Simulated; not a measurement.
**Electron–phonon renormalisation of the gap of AlN**

Aim: by how much do lattice vibrations shift the gap of AlN at 0 K and on heating? The cell was relaxed beforehand at this level; its volume lies 2.3 % under that of the starting entry.

Main program and level: unnamed code; DFT LDA, scalar-relativistic, plane waves, PAW.

**Measured values to reproduce.**

“Electronic structure and chemical bonding anisotropy investigation of wurtzite AlN” (2011, arxiv:1112.6088) quotes from earlier work for AlN, wurtzite (literature value): lattice constant a (a lattice parameter, reported experimental value) 3.111 Å [Literature experimental value cited in the paper's theory part]; bulk modulus (bulk modulus, reported experimental value) 207.9 GPa [Literature experimental value cited in the paper's theory part].

“Structural, Surface and Optical Studies of m- and c-Face AlN Crystals Grown by Physical Vapor Transport Method” (2023, pmc:10004678) reports for AlN, wurtzite, by micro-Raman, 532 nm excitation (m-face PVT-grown bulk crystal, 300 K): Raman mode (E2(low)) about 247.6 cm⁻¹; Raman mode (A1(TO)) about 610.4 cm⁻¹ [m-face sample; 325 nm excitation gives 609.2 cm-1]; Raman mode (E2(high)) about 656.1 cm⁻¹ [stress-sensitive mode; residual stress in the crystal is evaluated from it]; Raman mode (E1(TO)) about 669.1 cm⁻¹.

This is a report of a sequence of runs, with most program output left out.

The database entry behind the starting cell differs from later determinations by our own check (inner coordinate u about 0.002 short), so it need not match the best structure at ambient conditions.

## Step 1: Set-up

It takes space group P6_3mc (No. 186, hexagonal). Conventional cell: a = 3.089 Å, b = 3.089 Å, c = 4.943 Å, α = 90.00°, β = 90.00°, γ = 120.00°. Al has 4 N at 1.88 to 1.89 Å nearest. Nearest to N lie 4 Al at 1.88 to 1.89 Å. Farther neighbours and most contacts between anions are not listed.

## Step 2: Tighter thresholds

The runs that follow take small differences, which need a base closer to rest than an ordinary relaxation gives.

input.yaml reads:

```yaml
crystal:
  lattice:
    - [3.0887565816, 0.0, 0.0]
    - [-1.5443782908, 2.6749416658, 0.0]
    - [0.0, 0.0, 4.9433143071]
  atoms:
    - { symbol: Al, position: [0.3333333333, 0.6666666667, -0.0009915993] }
    - { symbol: Al, position: [0.6666666667, 0.3333333333, 0.4990084007] }
    - { symbol: "N", position: [0.3333333333, 0.6666666667, 0.3809915993] }
    - { symbol: "N", position: [0.6666666667, 0.3333333333, 0.8809915993] }
kpoints:
  mp_grid: { grid: [9, 9, 6] }
hamiltonian:
  xc: lda
scf:
  occupations: { method: fixed }
output:
  forces: true
  stress: true
  eigenvalues: true
relax:
  adjacent_minimum: "off"
  f_tol: 0.001
  max_steps: 60
  cell: { stress_tol: 0.01 }
```

Launch:

```sh
> dft run input.yaml --threads 16 --pin off --max-ram 61440MiB --backend cuda --events-out ev --progress --plain --runs-dir out
```

Wall time 3.5 s (1 × NVIDIA GB200 with 16 threads of Arm Neoverse V2, shared host); peak memory 0.93 GiB.

Little changed from the start: no atom moved by 0.005 Å and no cell edge by 0.1 %.

Numbers from this step:

```
free energy                         : -1779.7142 eV
pressure                            : -0.005271 GPa
energy per atom                     : -444.9285 eV
volume per atom                     : 10.21 Å³
VBM k                               : 0, 0, 0
CBM k                               : 0, 0, 0
gap on the ground-state mesh        : 4.416 eV
direct gap on the ground-state mesh : 4.416 eV
```

## Step 3: Effective masses

Central differences along 13 directions give the curvature at each extremum. Two step lengths are used, which the caption names.

input.yaml, the sections that differ from step 2:

```yaml
scf:
  occupations: { method: gaussian, width: 0.01 }
  n_extra_bands: 10
output:
  eigenvalues: true
  eigenstates:
    kpoints:
      - [0.0, 0.0, 0.0]
      - [0.003932727, -0.001966364, 0.0]
      - [0.0, 0.003405842, 0.0]
      - [0.0, 0.0, 0.006294023]
      - [0.002780858, 0.001017865, 0.0]
      - [0.002780858, -0.003798723, 0.0]
      - [0.002780858, -0.001390429, 0.004450547]
      - [0.002780858, -0.001390429, -0.004450547]
      [... 204 more points cut here ...]
checkpoint:
  read: start.run
  write: ck
  compress: false
  write_wavefunctions: false
  write_every: 100000
# crystal, kpoints, hamiltonian: as in step 2
# relax: removed
```

The job ended after 2.2 s (1 × NVIDIA GB200 with 16 threads; peak memory 0.93 GiB; 2.5 s of CPU time).

Numbers from this step:

| Item | Value |
| --- | --- |
| gap | 4.417 eV |
| least direct gap at the extrema | 4.417 eV |

Principal masses from central differences at 0.008 and 0.03 1/Å; none where several bands meet, where no mass tensor could be fitted or where the gap at the point is too small for a parabola. Band extrema:

```
      band          point      k1      k2      k3  valleys in the zone  degeneracy  E - E_VBM (eV)  direct gap there (eV)  m1 (m_e)  m2 (m_e)  m3 (m_e)  DOS mass of one valley (m_e)  conductivity mass (m_e)  non-parabolicity (1/eV)
conduction        (0,0,0)       0       0       0                    1           1           4.417                  4.417     0.309      0.32      0.32                         0.316                    0.316                        -
conduction  (0.33,0.33,0)  0.3333  0.3333       0                    2           1           4.924                  7.366     0.388      0.63      0.63                         0.536                    0.522                        -
conduction  (0,-0.5,0.33)       0    -0.5  0.3337                    6           1           4.916                  6.021     0.405     0.451     0.816                          0.53                    0.507                        -
   valence        (0,0,0)       0       0       0                    1           1               0                  4.417     0.255      4.59      4.59                          1.75                    0.687                        -
```

Cartesian directions of the cell. Directional masses, by row:

```
      band          point  branch from the edge  offset from the edge (eV)  m along 100 (m_e)  m along 010 (m_e)  m along 001 (m_e)  m along 110 (m_e)  m along 101 (m_e)  m along 011 (m_e)  m along 111 (m_e)
conduction        (0,0,0)                     1                          0               0.32               0.32              0.309               0.32              0.314              0.314              0.316
conduction  (0.33,0.33,0)                     1                          0              0.632              0.632               0.39              0.632              0.479              0.479               0.52
conduction  (0,-0.5,0.33)                     1                          0              0.451              0.816              0.405              0.581              0.427              0.541              0.507
   valence        (0,0,0)                     1                          0               4.41               4.41              0.254               4.41              0.481              0.481              0.697
```

The refined gap is 4.417 eV, within a few meV of the value on the ground-state mesh.

## Step 4: Linear response at Γ

Polar scattering is set by the two dielectric constants and the longitudinal optical modes, which linear response at the zone centre gives.

input.yaml, the sections that differ from step 3:

```yaml
scf:
  occupations: { method: fixed }
output:
  eigenvalues: true
phonons:
  method: dfpt
  dielectric: true
  rigid_motions: translations
# crystal, kpoints, hamiltonian: as in step 3
# checkpoint: removed
```

Elapsed: 5.1 s, on 1 × NVIDIA GB200 with 16 threads; peak memory 1.5 GiB.

This step gave:

```
point group : 6mm
```

ε∞:

```
4.40 0.00 0.00
0.00 4.40 0.00
0.00 0.00 4.62
```

ε₀ (ions relaxed, fixed cell):

```
8.02 0.00 0.00
0.00 8.02 0.00
0.00 0.00 9.53
```

Born charge (rows field, columns displacement) (e), principal values of the symmetric part by kind of site:

```
atom  atoms with these values    low  middle   high   mean
 Al1                        2   2.53    2.53   2.69   2.58
  N3                        2  -2.69   -2.53  -2.53  -2.58
```

In full for N3:

```
-2.53  0.00  0.00
 0.00 -2.53  0.00
 0.00  0.00 -2.69
```

Transverse modes. Infrared lines, with heights relative to the strongest:

```
position (cm⁻¹)  label  IR intensity ((D/A)^2/amu), degenerate modes summed, relative
            240     E2                                                            0.0
            553     B1                                                            0.0
            620     A1                                                             57
            666     E2                                                            0.0
            678     E1                                                            100
            729     B1                                                            0.0
```

No LO-TO term; unit eigenvectors of the mass-weighted matrix. Modes at Γ, with each element's share of the kinetic energy:

```csv
mode,frequency (cm⁻¹),symmetry,Al %,N %
1,0.0,-,66,34
2,0.0,-,66,34
3,0.0,-,66,34
4,239.5,E2,71,29
5,239.5,E2,71,29
6,553.3,B1,100,0
7,620.1,A1,34,66
8,666.4,E2,29,71
9,666.4,E2,29,71
10,678.0,E1,34,66
11,678.0,E1,34,66
12,729.2,B1,0,100
```

Displacements in mode 4 (239.5 cm⁻¹), the largest set to 1:
```
Al1 -1.00  0.00  0.00
Al2  1.00  0.00  0.00
N3   0.89  0.00  0.00
N4  -0.89  0.00  0.00
```

Displacements in mode 9 (666.4 cm⁻¹), the largest set to 1:
```
Al1 -0.46  0.00  0.00
Al2  0.46  0.00  0.00
N3  -1.00  0.01  0.00
N4   1.00 -0.01  0.00
```

The ions raise the dielectric constant from 4.47 to 8.52, as means over the axes. At Γ itself the modes leave out the LO-TO term; with it the longitudinal polar modes lie above their transverse partners.

## Step 5: Phonons, k-mesh 10×10×6, q mesh 2×2×1

input.yaml, the sections that differ from step 4:

```yaml
kpoints:
  mp_grid: { grid: [10, 10, 6] }
phonons:
  method: dfpt
  qmesh: [2, 2, 1]
  temperatures: { t_max: 1000, t_step: 50 }
  qpath:
    path:
      - [[0.0, 0.0, 0.0], [0.5, 0.0, 0.0], [0.33333333, 0.33333333, 0.0], [0.0, 0.0, 0.0], [0.0, 0.0, 0.5], [0.5, 0.0, 0.5], [0.33333333, 0.33333333, 0.5], [0.0, 0.0, 0.5]]
      - [[0.5, 0.0, 0.5], [0.5, 0.0, 0.0]]
      - [[0.33333333, 0.33333333, 0.0], [0.33333333, 0.33333333, 0.5]]
    npoints: 10
# crystal, hamiltonian, scf, output: as in step 4
```

Run time: 2.1 s. Hardware: 1 × NVIDIA GB200 with 16 threads; peak memory 1.3 GiB.

This step gave:

```
free energy                                                : -1779.7143 eV
energy per atom                                            : -444.9286 eV
lowest frequency on the path                               : 0 cm⁻¹
zero point energy                                          : 0.3887 eV/cell
unstable on mesh                                           : no
share of imaginary modes                                   : 0
highest frequency on the path or at a solved wavevector    : 755.5 cm⁻¹
mean frequency                                             : 522.6 cm⁻¹
edges of the widest gap between branches, on path and mesh : 553.3, 620.1 cm⁻¹, widest gap in the spectrum
Debye temperature (second moment)                          : 1028 K, from the second moment of the spectrum
logarithmic mean frequency                                 : 482.9 cm⁻¹
```

No LO-TO term. The phonon branches at the labelled points (cm⁻¹):

```
    point  branch 1  branch 2  branch 3  branch 4  branch 9  branch 10  branch 11  branch 12
        Γ         0         0         0       240       666        678        678        729
  halfway       156       183       296       324       676        680        718        729
        M       224       306       343       406       681        682        736        754
  halfway       291       318       379       414       685        693        731        742
        K       352       352       361       472       702        702        727        727
  halfway       204       209       332       350       677        684        718        732
        Γ         0         0         0       240       666        678        678        729
  halfway        90        90       209       220       668        677        677        716
        A       167       167       167       167       673        673        679        679
  halfway       235       235       348       348       674        674        716        716
        L       290       290       354       354       674        674        747        747
  halfway       340       340       361       361       690        690        738        738
        H       346       346       420       420       704        704        727        727
  halfway       275       275       351       351       682        682        718        718
        A       167       167       167       167       673        673        679        679
jump to L       290       290       354       354       674        674        747        747
  halfway       245       320       328       390       670        679        739        753
        M       224       306       343       406       681        682        736        754
jump to K       352       352       361       472       702        702        727        727
  halfway       349       349       379       457       703        703        727        728
        H       346       346       420       420       704        704        727        727
```

Tetrahedra on 24 24 13, mean over bins of 10 cm⁻¹. The phonon density of states by wavenumber; read off at these points:

```csv
wavenumber (cm⁻¹),phonon density of states (1/cm⁻¹/cell)
5,0
25,6.0e-5
45,2.4e-4
65,5.7e-4
85,9.9e-4
105,0.00153
125,0.00223
145,0.00312
165,0.0043
185,0.00561
205,0.00775
225,0.0108
245,0.0140
265,0.0158
285,0.0175
305,0.0217
325,0.0237
345,0.0250
365,0.0223
395,0.0151
415,0.0177
435,0.0122
455,0.00874
475,0.0136
495,0.0202
515,0.0244
535,0.00501
555,7.0e-5
575,0
595,0
615,0
635,0.0235
645,0.0577
655,0.0311
675,0.116
695,0.0409
715,0.0346
735,0.0524
755,0.00831
```

On this path the spectrum ends at 755 cm⁻¹ (between Γ and M). No branch goes imaginary on this path.

## Step 6: Reference at rest, 16 atoms

The undisplaced cell with the same mesh and settings, so that errors cancel in the differences.

System of this step: AlN. Symmetry: P6_3mc, No. 186, hexagonal system. Conventional cell: a = 3.089 Å, b = 3.089 Å, c = 4.943 Å, α = 90.00°, β = 90.00°, γ = 120.00°. Al has 4 N at 1.88 to 1.89 Å nearest. Nearest to N lie 4 Al at 1.88 to 1.89 Å. Farther neighbours and most contacts between anions are not listed.

input.yaml reads:

```yaml
crystal:
  lattice:
    - [6.1775131632, 0.0, 0.0]
    - [-3.0887565816, 5.3498833316, 0.0]
    - [0.0, 0.0, 4.9433143071]
  atoms:
    - { symbol: Al, position: [0.1666666667, 0.3333333333, 0.9990084007] }
    - { symbol: Al, position: [0.6666666667, 0.3333333333, 0.9990084007] }
    - { symbol: Al, position: [0.1666666667, 0.8333333333, 0.9990084007] }
    - { symbol: Al, position: [0.6666666667, 0.8333333333, 0.9990084007] }
    - { symbol: Al, position: [0.3333333333, 0.1666666667, 0.4990084007] }
    - { symbol: Al, position: [0.8333333333, 0.1666666667, 0.4990084007] }
    - { symbol: Al, position: [0.3333333333, 0.6666666667, 0.4990084007] }
    - { symbol: Al, position: [0.8333333333, 0.6666666667, 0.4990084007] }
    - { symbol: "N", position: [0.1666666667, 0.3333333333, 0.3809915993] }
    - { symbol: "N", position: [0.6666666667, 0.3333333333, 0.3809915993] }
    - { symbol: "N", position: [0.1666666667, 0.8333333333, 0.3809915993] }
    - { symbol: "N", position: [0.6666666667, 0.8333333333, 0.3809915993] }
    - { symbol: "N", position: [0.3333333333, 0.1666666667, 0.8809915993] }
    - { symbol: "N", position: [0.8333333333, 0.1666666667, 0.8809915993] }
    - { symbol: "N", position: [0.3333333333, 0.6666666667, 0.8809915993] }
    - { symbol: "N", position: [0.8333333333, 0.6666666667, 0.8809915993] }
kpoints:
  mp_grid: { grid: [3, 3, 3] }
hamiltonian:
  xc: lda
scf:
  occupations: { method: gaussian, width: 0.01 }
  n_extra_bands: 8
output:
  stress: true
  eigenvalues: true
  eigenstates: { kpoints: [[0.0, 0.0, 0.0], [0.0, 0.0, 0.0]] }
```

Elapsed: 1.8 s, on 1 × NVIDIA GB200 with 16 threads; peak memory 1.1 GiB; 2.3 s of CPU time.

This step gave:

- free energy: -7118.8443 eV
- pressure: -0.01277 GPa
- energy per atom: -444.9278 eV

From the run's Fermi level; bands 1 to 32 are filled. Levels at the listed points:

```csv
k1,k2,k3,band 30 (eV),band 31 (eV),band 32 (eV),band 33 (eV),band 34 (eV),band 35 (eV)
0,0,0,-2.436,-2.436,-2.208,2.208,3.526,3.526
0,0,0,-2.436,-2.436,-2.208,2.208,3.526,3.526
```

The run ends at a pressure of -0.01 GPa.

## Step 7: Displaced supercell, sign 1

All modes are displaced at once by their r.m.s. amplitudes at 0 K with random signs.

input.yaml reads:

```yaml
crystal:
  lattice:
    - [6.1775131632, 0.0, 0.0]
    - [-3.0887565816, 5.3498833316, 0.0]
    - [0.0, 0.0, 4.9433143071]
  atoms:
    - { symbol: Al, position: [0.1636168988, 0.3348001006, 1.0080589581] }
    - { symbol: Al, position: [0.6631794505, 0.3340619099, 0.9904503623] }
    - { symbol: Al, position: [0.1681367446, 0.8356430352, 0.9861274622] }
    - { symbol: Al, position: [0.6593559552, 0.8304724291, 0.9965102402] }
    - { symbol: Al, position: [0.3280073163, 0.1625281145, 0.49844625] }
    - { symbol: Al, position: [0.8358082206, 0.1765440022, 0.4951786107] }
    - { symbol: Al, position: [0.3345925968, 0.6665616837, 0.5073218746] }
    - { symbol: Al, position: [0.8491941503, 0.6717077274, 0.4993563155] }
    - { symbol: "N", position: [0.146626998, 0.3196033047, 0.3876910716] }
    - { symbol: "N", position: [0.6712712878, 0.3454713311, 0.3798474491] }
    - { symbol: "N", position: [0.1848670058, 0.8376485377, 0.3645317631] }
    - { symbol: "N", position: [0.681315126, 0.8415168667, 0.3904436462] }
    - { symbol: "N", position: [0.3292356991, 0.1612937927, 0.9002122878] }
    - { symbol: "N", position: [0.8266684999, 0.1546200457, 0.8940667783] }
    - { symbol: "N", position: [0.3225112877, 0.6551002394, 0.8749960474] }
    - { symbol: "N", position: [0.8338608406, 0.6610159155, 0.8765954218] }
kpoints:
  mp_grid: { grid: [3, 3, 3] }
hamiltonian:
  xc: lda
scf:
  occupations: { method: gaussian, width: 0.01 }
  n_extra_bands: 8
output:
  stress: true
  eigenvalues: true
  eigenstates: { kpoints: [[0.0, 0.0, 0.0], [0.0, 0.0, 0.0]] }
```

The job ended after 1.7 s (1 × NVIDIA GB200 with 16 threads; peak memory 1.1 GiB; 2.9 s of CPU time).

Numbers from this step:

```yaml
free_energy: -7118.0717 eV
pressure: 0.9801 GPa
energy_per_atom: -444.8795 eV
```

From the run's Fermi level; bands 1 to 32 are filled. Levels at the listed points:

```csv
k1,k2,k3,band 30 (eV),band 31 (eV),band 32 (eV),band 33 (eV),band 34 (eV),band 35 (eV)
0,0,0,-2.436,-2.356,-2.081,2.081,3.183,3.452
0,0,0,-2.436,-2.356,-2.081,2.081,3.183,3.452
```

The run ends at a pressure of 0.98 GPa.

## Step 8: Displaced supercell, sign -1

The mirror configuration, which cancels the odd orders.

input.yaml reads:

```yaml
crystal:
  lattice:
    - [6.1775131632, 0.0, 0.0]
    - [-3.0887565816, 5.3498833316, 0.0]
    - [0.0, 0.0, 4.9433143071]
  atoms:
    - { symbol: Al, position: [0.1697164345, 0.331866566, 0.9899578433] }
    - { symbol: Al, position: [0.6701538829, 0.3326047567, 1.0075664391] }
    - { symbol: Al, position: [0.1651965887, 0.8310236315, 1.0118893392] }
    - { symbol: Al, position: [0.6739773782, 0.8361942375, 1.0015065612] }
    - { symbol: Al, position: [0.3386593504, 0.1708052189, 0.4995705514] }
    - { symbol: Al, position: [0.8308584461, 0.1567893311, 0.5028381907] }
    - { symbol: Al, position: [0.3320740699, 0.6667716497, 0.4906949268] }
    - { symbol: Al, position: [0.8174725163, 0.6616256059, 0.4986604859] }
    - { symbol: "N", position: [0.1867063354, 0.347063362, 0.374292127] }
    - { symbol: "N", position: [0.6620620456, 0.3211953356, 0.3821357495] }
    - { symbol: "N", position: [0.1484663275, 0.829018129, 0.3974514355] }
    - { symbol: "N", position: [0.6520182073, 0.8251498, 0.3715395524] }
    - { symbol: "N", position: [0.3374309675, 0.1720395406, 0.8617709108] }
    - { symbol: "N", position: [0.8399981668, 0.1787132876, 0.8679164203] }
    - { symbol: "N", position: [0.344155379, 0.678233094, 0.8869871512] }
    - { symbol: "N", position: [0.8328058261, 0.6723174179, 0.8853877768] }
kpoints:
  mp_grid: { grid: [3, 3, 3] }
hamiltonian:
  xc: lda
scf:
  occupations: { method: gaussian, width: 0.01 }
  n_extra_bands: 8
output:
  stress: true
  eigenvalues: true
  eigenstates: { kpoints: [[0.0, 0.0, 0.0], [0.0, 0.0, 0.0]] }
```

Elapsed: 1.5 s, on 1 × NVIDIA GB200 with 16 threads; peak memory 1.1 GiB; 2.9 s of CPU time.

Numbers from this step:

| Property | Result |
| --- | --- |
| free energy | -7118.0949 eV |
| pressure | 1.096 GPa |
| energy per atom | -444.8809 eV |

The run ends at a pressure of 1.10 GPa.

(Continued in part 2 of 3.)

[Launcher and loader lines and one remark on files are left out of these logs.]

[Logs are printed without paths, hosts, clocks, repeated set-up lines and the standing remarks that a program may print on its own settings, such as how far it seeks lower states.]

[Hosts, paths, dates, database ids (printed as entryN), source tags and the programs' standing remarks are cut or masked in the printed files.]
